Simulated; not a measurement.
# Calculated records

**Phonon-limited resistivity of LuNi2B2C (I4/mmm)**

Symmetry: I4/mmm, No. 139, tetragonal system. The conventional cell has a = 3.428 Å, b = 3.428 Å, c = 10.466 Å, α = 90.00°, β = 90.00°, γ = 90.00°. Lu has 4 C at 2.42 Å and 8 B at 2.85 Å nearest. Nearest to Ni lie 4 B at 2.05 Å. Nearest to B lie 1 C at 1.49 Å and 4 Ni at 2.05 Å and 4 Lu at 2.85 Å. Nearest to C lie 2 B at 1.49 Å and 4 Lu at 2.42 Å. Farther neighbours are not listed.

```xyz
6
Lattice="-1.7140 1.7140 5.2332 1.7140 -1.7140 5.2332 1.7140 1.7140 -5.2332" Properties=species:S:1:pos:R:3 pbc="T T T"
Lu    0.0000    0.0000    0.0000
Ni    0.0000    1.7140    2.6166
Ni    1.7140    0.0000    2.6166
B     0.0000    0.0000    3.7434
B     0.0000    0.0000    6.7230
C     0.0000    0.0000    5.2332
```

```
method                                          : DFT PBEsol, scalar-relativistic, plane waves, PAW
program                                         : unnamed code
settings of one run                             : cutoff 420 eV, 16×16×16 k-mesh, Methfessel-Paxton occupations, smearing width 0.2 eV, 24×24×24 scattering mesh, 4×4×4 q-mesh, PAW set soft 2
cost                                            : 5 runs, 18 min in all on 1 × NVIDIA GB200 with 16 threads of Arm Neoverse V2, shared host (the runs of this entry)
notes                                           : This run has no spin polarisation, although Ni can carry a moment. At 800 K the mean free path from ρℓ/ρ falls to about 0.92 nm in the direction where it is shortest, a few atomic spacings, where real metals begin to saturate below the Boltzmann values. By the run’s own test, which takes the component that moves most, the resistivity at 300 K moves by 6 % between its two finest scattering meshes, so it is not converged. In the run quoted no mode is imaginary at the wavevectors of the 4×4×4 mesh; wavevectors off that mesh are interpolated. Only scattering by harmonic phonons counts; impurities, grain boundaries and thermal expansion are left out.
run                                             : PBEsol, q 4×4×4, k 16×16×16, scattering 24×24×24
coupling constant λ                             : 0.903
log mean phonon energy ħω_log                   : 21.9 meV
states at the Fermi level                       : 1.75 states/eV/spin/cell
resistivity at 300 K                            : 38.1, 38.1, 40.4 μΩ cm (xx, yy, zz)
Drude plasma energy                             : 4.77, 4.77, 4.63 eV (xx, yy, zz)
resistivity times mean free path                : 9.52, 9.52, 9.65 × 10⁻¹⁶ Ω m² (xx, yy, zz)
Hall coefficient at 300 K                       : -22, -22, -29 (field along x, y, z) × 10⁻¹¹ m³/C
change between its two finest scattering meshes : λ 9 %, resistivity at 300 K 6 %
time of that run                                : 9.8 min
```

On the last rung that gave a resistivity at the base settings (q 4×4×4, k 16×16×16, scattering 24×24×24), LuNi2B2C (I4/mmm) has λ = 0.90 and a phonon-limited resistivity of 38.8 μΩ cm at 300 K. The Sommerfeld coefficient follows from γ = (π²/3) k_B² N(E_F)(1 + λ) with both spins counted, 15.7 with the factor and 8.27 without (mJ/(mol K²), run with q 4×4×4, k 16×16×16, scattering 24×24×24).

[Logs are printed without paths, hosts, clocks, repeated set-up lines and the standing remarks that a program may print on its own settings, such as how far it seeks lower states.]

[Hosts, paths, dates, database ids (printed as entryN), source tags and the programs' standing remarks are cut or masked in the printed files.]
